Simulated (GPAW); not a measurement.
**Optical spectrum of CaRu2N2, level by level**

How far do the settings move the optical read-outs of CaRu2N2?

Calculated with GPAW 26.7.0; DFT, revPBE, plane-wave PAW (GPAW data sets), scalar-relativistic, RPA, optical limit.

**1. Set-up**

It takes space group C2/m (No. 12, monoclinic). Conventional cell: a = 5.549 Å, b = 3.220 Å, c = 7.103 Å, α = 90.00°, β = 90.97°, γ = 90.00°. Nearest to Ru lie 3 N at 2.00 Å. Ca has 6 N at 2.48 to 2.49 Å nearest. Nearest to N lie 3 Ru at 2.00 Å and 3 Ca at 2.48 to 2.49 Å. Farther neighbours and most contacts between anions are not listed.

**2. Ground state**

The self-consistent density comes first; it also tells whether there is a gap, which decides the occupations and the need for a Drude term.

This step: DFT, revPBE, plane-wave PAW (GPAW data sets), scalar-relativistic, ground state (GPAW 26.7.0).

gs.py

```python
from ase import Atoms
from ase.dft.bandgap import bandgap
from gpaw import GPAW, PW, FermiDirac

atoms = Atoms(['Ru', 'Ru', 'Ca', 'N', 'N'],
              cell=[[2.774664013100, -1.609945883300, 0.000000000000],
                    [2.774664013100, 1.609945883300, 0.000000000000],
                    [-0.120273202900, 0.000000000000, 7.102089015500]],
              scaled_positions=[[0.677061500000, 0.677061500000, 0.837905000000],
                                [0.322938500000, 0.322938500000, 0.162095000000],
                                [0.000000000000, 0.000000000000, 0.500000000000],
                                [0.659994500000, 0.659994500000, 0.266859000000],
                                [0.340005500000, 0.340005500000, 0.733141000000]],
              pbc=[True, True, True])
atoms.calc = GPAW(mode=PW(450), xc='revPBE', kpts={'size': (8, 8, 3), 'gamma': True},
                  occupations=FermiDirac(0.05), maxiter=150, txt='gs.txt')
print('energy (eV)', atoms.get_potential_energy())
print('Fermi level (eV)', atoms.calc.get_fermi_level())
print('valence electrons', atoms.calc.get_number_of_electrons())
print('gap (eV)', bandgap(atoms.calc, output=None)[0])
print('direct gap (eV)', bandgap(atoms.calc, direct=True, output=None)[0])
atoms.calc.write('gs.gpw')
```

Run with:

```bash
$ OMP_NUM_THREADS=1 python gs.py
```

Numbers of over 12 decimals in the logs are rounded to 6 here.

What it wrote:

```text
__  _  _
 | _ |_)|_||  |
 |__||  | ||/\| - 26.7.0

Versions:
  Python: 3.12.14
  ASE:    3.29.0
  Numpy:  2.5.5
  Scipy:  1.18.1
  Libxc:  7.0.0

Input parameters:
  mode=PW(ecut=450.000000),
  kpts=MonkhorstPack(size=(8, 8, 3), gamma=True),
  maxiter=150,
  occupations=Occupations(name='fermi-dirac', width=0.05, fixmagmom=False),
  xc=XC(name='revPBE')

Diagonalizing LCAO Hamiltonian
Converting LCAO to pw mode

[...]
|        ... |               |           |
|         17 |         4.285 |     2.000 |
|         18 |         4.302 |     2.000 |
[...]
|         32 |        15.106 |     0.000 |
|        ... |               |           |
|         35 |        17.002 |     0.000 |

No gap
No difference between direct/indirect transitions

--- standard output ---
energy (eV) -34.310137
Fermi level (eV) 10.145514
valence electrons 52.0
gap (eV) 0.0
direct gap (eV) 0.0
[key lines of the parts left out:]
Converged in 12 steps
Free energy:     -34.318556
dipole moment: (-18.281645, 0.000000, 0.000003)  # |e|*Ang
```

Run time: 96 s. Hardware: 1 thread of Intel Xeon Platinum 8259CL at 2.50GHz (Skylake/Cascade Lake), shared host; peak memory 0.21 GiB.

Numbers from this step:

```
energy       : -34.31 eV
Fermi energy : 10.15 eV
electrons    : 52
```

There are states at the Fermi level within the smearing, so the occupations stay smeared and the carriers get a Drude term.

**3. Bands for the response**

The response needs many more empty bands than the density does.

This step: DFT, revPBE, plane-wave PAW (GPAW data sets), scalar-relativistic, bands at fixed density (GPAW 26.7.0).

nscf.py

```python
from ase.dft.bandgap import bandgap
from gpaw import GPAW, FermiDirac

calc = GPAW('gs.gpw').fixed_density(kpts={'size': (12, 12, 6), 'gamma': True}, nbands=55, convergence={'bands': 49},
                                    occupations=FermiDirac(0.05), txt='nscf.txt')
print('gap (eV)', bandgap(calc, output=None)[0])
print('direct gap (eV)', bandgap(calc, direct=True, output=None)[0])
print('top band over the Fermi level (eV)', min(calc.get_eigenvalues(kpt=k)[48] for k in range(len(calc.get_ibz_k_points()))) - calc.get_fermi_level())
calc.write('full.gpw', mode='all')
```

Run with:

```bash
$ OMP_NUM_THREADS=1 python nscf.py
```

What it wrote:

```text
Diagonalizing LCAO Hamiltonian
Converting LCAO to pw mode
convergence criteria:
- Maximum integral of absolute [eigenst]ate change: 4e-08 eV^2 / valence electron
maximum number of iterations: 150

SCF iterations
|iter     |      energy | eigst |  dens |
|iter:   1||             | +2.63 |       |
|iter:   2||             | +1.53 |       |
|iter:   3||             | +0.12 |       |
[...]
|iter:   8||             | -5.62 |       |
|iter:   9||             | -6.72 |       |
|iter:  10||             | -7.53c|       |
SCF steps: 10
  __  _  _
 | _ |_)|_||  |
 |__||  | ||/\| - 26.7.0

Versions:
  Python: 3.12.14
  ASE:    3.29.0
  Numpy:  2.5.5
  Scipy:  1.18.1
  Libxc:  7.0.0

Input parameters:
  mode=PW(ecut=450.000000),
  convergence={'bands': 49},
  gpts=array([16, 16, 35]),
  kpts=MonkhorstPack(size=(12, 12, 6), gamma=True),
  maxiter=150,
  nbands=55,
  occupations=Occupations(name='fermi-dirac', width=0.05, fixmagmom=False),
  parallel={},
  xc=XC(name='revPBE')

--- standard output ---
gap (eV) 0.0
direct gap (eV) 0.0
top band over the Fermi level (eV) 18.820508
```

Elapsed: 6.8 min, on 1 thread; peak memory 0.56 GiB.

**4. Dielectric function, RPA**

Local fields let the induced charge screen the field inside the cell, which as a rule lowers ε, most along directions where the density is uneven.

This step: DFT, revPBE, plane-wave PAW (GPAW data sets), scalar-relativistic, RPA, optical limit (GPAW 26.7.0).

df.py

```python
from gpaw.response.df import DielectricFunction

df = DielectricFunction('full.gpw', frequencies={'type': 'nonlinear', 'domega0': 0.03, 'omega2': 8},
                        ecut=80,
                        eta=0.1,
                        nbands=49,
                        rate=0.1,
                        txt='df.txt')
for direction in ['x', 'y', 'z']:
    df.get_dielectric_function(xc='RPA', direction=direction, filename=f'df_{direction}.csv')
```

Run with:

```bash
$ OMP_NUM_THREADS=1 python df.py
```

What it wrote:

```text
Using integrator: PointIntegrator
NonLinearFrequencyDescriptor(from 0.000 to 93.938 eV, 535 points)
Nonperiodic BCs:  [False False False]
Using integrator: PointIntegrator
NonLinearFrequencyDescriptor(from 0.000 to 93.938 eV, 535 points)
Nonperiodic BCs:  [False False False]
Using integrator: PointIntegrator

Calculating chi0 body with:
    Ground state adapter containing:
    Number of spins: 1
    Number of kpoints: 864
    Number of irreducible kpoints: 242
    Number of completely occupied states: 23
    Number of partially occupied states: 28

[...]
Integral kind: spectral function wings

Calculating drude chi0 with:
    Number of frequency points:535
    Plasma frequency decay rate: 0.1 eV

    Ground state adapter containing:
    Number of spins: 1
    Number of kpoints: 864
    Number of irreducible kpoints: 242
    Number of completely occupied states: 23
    Number of partially occupied states: 28

Symmetries of q_c:
    Direct symmetries (Uq -> q): 4
    Indirect symmetries (TUq -> q): 0
In total 4 allowed symmetries.

242 groups of equivalent kpoints. 71.990741% reduction.

Integral kind: intraband
Plasma frequency:
[[3.69-0.j   0.  +0.j   0.  -0.57j]
 [0.  +0.j   3.4 +0.j   0.  +0.j  ]
 [0.  -0.57j 0.  +0.j   3.04-0.j  ]]
```

Run time: 2.3 min. Hardware: 1 thread; peak memory 0.54 GiB.

Sum at mesh points, not converged in k. The Im ε by photon energy; read off at these points:

| photon energy (eV) | E ∥ x | E ∥ y | E ∥ z |
| --- | --- | --- | --- |
| 0.50 | 83.9 | 87.2 | 54.7 |
| 1.00 | 40.5 | 40.8 | 22.8 |
| 1.50 | 24.9 | 29.6 | 7.71 |
| 2.00 | 14.4 | 15.4 | 7.01 |
| 2.50 | 13.8 | 13.8 | 4.41 |
| 2.66 | 16.5 | 16.3 | 4.45 |
| 3.00 | 13.5 | 14.5 | 3.72 |
| 3.50 | 10.9 | 12.2 | 3.97 |
| 4.00 | 7.79 | 7.90 | 6.18 |
| 4.20 | 6.77 | 6.51 | 7.91 |
| 4.50 | 6.46 | 6.56 | 5.92 |
| 5.00 | 5.57 | 5.67 | 4.26 |
| 5.50 | 4.92 | 4.86 | 5.26 |
| 6.00 | 3.89 | 4.12 | 5.66 |
| 6.33 | 4.50 | 4.53 | 5.79 |
| 6.50 | 4.81 | 4.79 | 5.26 |
| 7.00 | 4.86 | 4.59 | 4.86 |
| 7.50 | 3.99 | 3.88 | 4.87 |
| 8.00 | 3.69 | 3.49 | 3.84 |
| 8.50 | 2.90 | 2.89 | 3.99 |
| 9.00 | 2.87 | 2.76 | 4.64 |
| 9.50 | 2.55 | 2.78 | 3.55 |
| 10.00 | 2.59 | 2.65 | 3.18 |
| 10.50 | 2.20 | 2.16 | 3.35 |
| 11.00 | 2.31 | 2.35 | 4.21 |
| 11.50 | 2.51 | 2.52 | 2.95 |
| 12.00 | 2.45 | 2.53 | 1.91 |
| 12.50 | 1.97 | 2.00 | 1.88 |
| 13.00 | 1.44 | 1.44 | 1.42 |
| 13.50 | 1.35 | 1.32 | 1.11 |
| 14.00 | 1.27 | 1.25 | 0.934 |
| 14.50 | 1.29 | 1.22 | 0.746 |
| 15.00 | 1.13 | 1.11 | 0.746 |
| 15.50 | 1.11 | 1.07 | 0.963 |
| 16.00 | 1.19 | 1.19 | 1.15 |
| 16.50 | 1.19 | 1.19 | 1.36 |
| 17.00 | 1.10 | 1.06 | 1.40 |
| 17.50 | 1.05 | 1.05 | 1.12 |
| 18.00 | 1.03 | 1.10 | 1.07 |
| 18.50 | 1.12 | 1.26 | 1.10 |

The Im ε (E ∥ x) has a distinct peak at 2.66 eV. 

**5. ALDA kernel**

ALDA on top of RPA lets exchange and correlation respond too.

This step: DFT, revPBE, plane-wave PAW (GPAW data sets), scalar-relativistic, linear-response TDDFT with the ALDA kernel, optical limit (GPAW 26.7.0).

Changes to df.py since step 4:

```diff
@@ -8,3 +8,3 @@
                         txt='df.txt')
-for direction in ['x', 'y', 'z']:
-    df.get_dielectric_function(xc='RPA', direction=direction, filename=f'df_{direction}.csv')
+for direction in ['x']:
+    df.get_dielectric_function(xc='ALDA', direction=direction, filename=f'df_{direction}.csv')
```

Run with:

```bash
$ OMP_NUM_THREADS=1 python df.py
```

What it wrote:

```text
Using integrator: PointIntegrator
NonLinearFrequencyDescriptor(from 0.000 to 93.938 eV, 535 points)
Nonperiodic BCs:  [False False False]
Using integrator: PointIntegrator
NonLinearFrequencyDescriptor(from 0.000 to 93.938 eV, 535 points)
Nonperiodic BCs:  [False False False]
Using integrator: PointIntegrator

Calculating chi0 body with:
    Ground state adapter containing:
    Number of spins: 1
    Number of kpoints: 864
    Number of irreducible kpoints: 242
    Number of completely occupied states: 23
    Number of partially occupied states: 28

[...]
Integral kind: spectral function wings

Calculating drude chi0 with:
    Number of frequency points:535
    Plasma frequency decay rate: 0.1 eV

    Ground state adapter containing:
    Number of spins: 1
    Number of kpoints: 864
    Number of irreducible kpoints: 242
    Number of completely occupied states: 23
    Number of partially occupied states: 28

Symmetries of q_c:
    Direct symmetries (Uq -> q): 4
    Indirect symmetries (TUq -> q): 0
In total 4 allowed symmetries.

242 groups of equivalent kpoints. 71.990741% reduction.

Integral kind: intraband
Plasma frequency:
[[3.69-0.j   0.  +0.j   0.  -0.57j]
 [0.  +0.j   3.4 +0.j   0.  +0.j  ]
 [0.  -0.57j 0.  +0.j   3.04-0.j  ]]
```

It took 2.4 min on 1 thread; peak memory 1.2 GiB.

The runs together. Im ε against photon energy; read off at these points:

| photon energy (eV) | base run | ALDA kernel |
| --- | --- | --- |
| 1.0 | 40.5 | 40.9 |
| 2.0 | 14.4 | 14.5 |
| 2.7 | 16.0 | 16.1 |
| 3.0 | 13.5 | 13.9 |
| 4.0 | 7.79 | 7.96 |
| 5.0 | 5.57 | 5.65 |
| 6.0 | 3.89 | 4.01 |
| 7.0 | 4.86 | 5.03 |
| 8.0 | 3.69 | 3.78 |
| 9.0 | 2.87 | 3.08 |
| 10.0 | 2.59 | 2.65 |
| 11.0 | 2.31 | 2.36 |
| 12.0 | 2.45 | 2.39 |
| 13.0 | 1.44 | 1.40 |
| 14.0 | 1.27 | 1.27 |
| 15.0 | 1.13 | 1.12 |
| 16.0 | 1.19 | 1.22 |
| 17.0 | 1.10 | 1.11 |
| 18.0 | 1.03 | 1.06 |

The Im ε (base run) has a distinct peak at 2.66 eV. 

**6. Broadening, 0.02 eV**

The broadening is typed; it stands in for lifetimes and for the finite mesh, and it sets peak heights.

This step: DFT, revPBE, plane-wave PAW (GPAW data sets), scalar-relativistic, RPA, optical limit (GPAW 26.7.0).

df.py

```python
from gpaw.response.df import DielectricFunction

df = DielectricFunction('full.gpw', frequencies={'type': 'nonlinear', 'domega0': 0.03, 'omega2': 8},
                        ecut=80,
                        eta=0.02,
                        nbands=49,
                        rate=0.1,
                        txt='df.txt')
for direction in ['x']:
    df.get_dielectric_function(xc='RPA', direction=direction, filename=f'df_{direction}.csv')
```

Run with:

```bash
$ OMP_NUM_THREADS=1 python df.py
```

What it wrote:

```text
Using integrator: PointIntegrator
NonLinearFrequencyDescriptor(from 0.000 to 93.938 eV, 535 points)
Nonperiodic BCs:  [False False False]
Using integrator: PointIntegrator
NonLinearFrequencyDescriptor(from 0.000 to 93.938 eV, 535 points)
Nonperiodic BCs:  [False False False]
Using integrator: PointIntegrator

Calculating chi0 body with:
    Ground state adapter containing:
    Number of spins: 1
    Number of kpoints: 864
    Number of irreducible kpoints: 242
    Number of completely occupied states: 23
    Number of partially occupied states: 28

[...]
Integral kind: spectral function wings

Calculating drude chi0 with:
    Number of frequency points:535
    Plasma frequency decay rate: 0.1 eV

    Ground state adapter containing:
    Number of spins: 1
    Number of kpoints: 864
    Number of irreducible kpoints: 242
    Number of completely occupied states: 23
    Number of partially occupied states: 28

Symmetries of q_c:
    Direct symmetries (Uq -> q): 4
    Indirect symmetries (TUq -> q): 0
In total 4 allowed symmetries.

242 groups of equivalent kpoints. 71.990741% reduction.

Integral kind: intraband
Plasma frequency:
[[3.69-0.j   0.  +0.j   0.  -0.57j]
 [0.  +0.j   3.4 +0.j   0.  +0.j  ]
 [0.  -0.57j 0.  +0.j   3.04-0.j  ]]
```

Wall time 2.2 min (1 thread); peak memory 0.54 GiB.

The Im ε has structure finer than the step of the table below, so its rows give means over 0.5 eV, whole bins alone (the curve runs from 0.305 to 18.7 eV). Peaks (eV: height): broadening, 0.02 eV 0.65: 104, 1.14: 52.2.

The runs together. Im ε against photon energy; means over each step:

| photon energy (eV) | base run | broadening, 0.02 eV |
| --- | --- | --- |
| 1.0 | 44.8 | 46.3 |
| 1.5 | 26.0 | 26.0 |
| 2.0 | 15.3 | 14.6 |
| 2.5 | 14.2 | 14.3 |
| 3.0 | 13.9 | 14.1 |
| 3.5 | 11.2 | 11.3 |
| 4.0 | 7.97 | 7.88 |
| 4.5 | 6.44 | 6.38 |
| 5.0 | 5.73 | 5.58 |
| 5.5 | 4.98 | 4.99 |
| 6.0 | 3.98 | 3.74 |
| 6.5 | 4.64 | 4.72 |
| 7.0 | 4.63 | 4.73 |
| 7.5 | 4.02 | 4.04 |
| 8.0 | 3.63 | 3.70 |
| 8.5 | 2.86 | 2.76 |
| 9.0 | 2.83 | 2.85 |
| 9.5 | 2.61 | 2.55 |
| 10.0 | 2.54 | 2.58 |
| 10.5 | 2.23 | 2.14 |
| 11.0 | 2.27 | 2.26 |
| 11.5 | 2.45 | 2.51 |
| 12.0 | 2.40 | 2.47 |
| 12.5 | 1.95 | 1.95 |
| 13.0 | 1.44 | 1.38 |
| 13.5 | 1.34 | 1.32 |
| 14.0 | 1.29 | 1.26 |
| 14.5 | 1.30 | 1.31 |
| 15.0 | 1.14 | 1.10 |
| 15.5 | 1.13 | 1.12 |
| 16.0 | 1.22 | 1.23 |
| 16.5 | 1.18 | 1.19 |
| 17.0 | 1.09 | 1.08 |
| 17.5 | 1.03 | 1.01 |
| 18.0 | 1.03 | 1.01 |

(Continued in part 2 of 2.)

[Machine, clock and banner lines and Python warnings are left out of the logs.]

[Logs are printed without paths, hosts, clocks, repeated set-up lines and the standing remarks that a program may print on its own settings, such as how far it seeks lower states.]

[Hosts, paths, dates, database ids (printed as entryN), source tags and the programs' standing remarks are cut or masked in the printed files.]
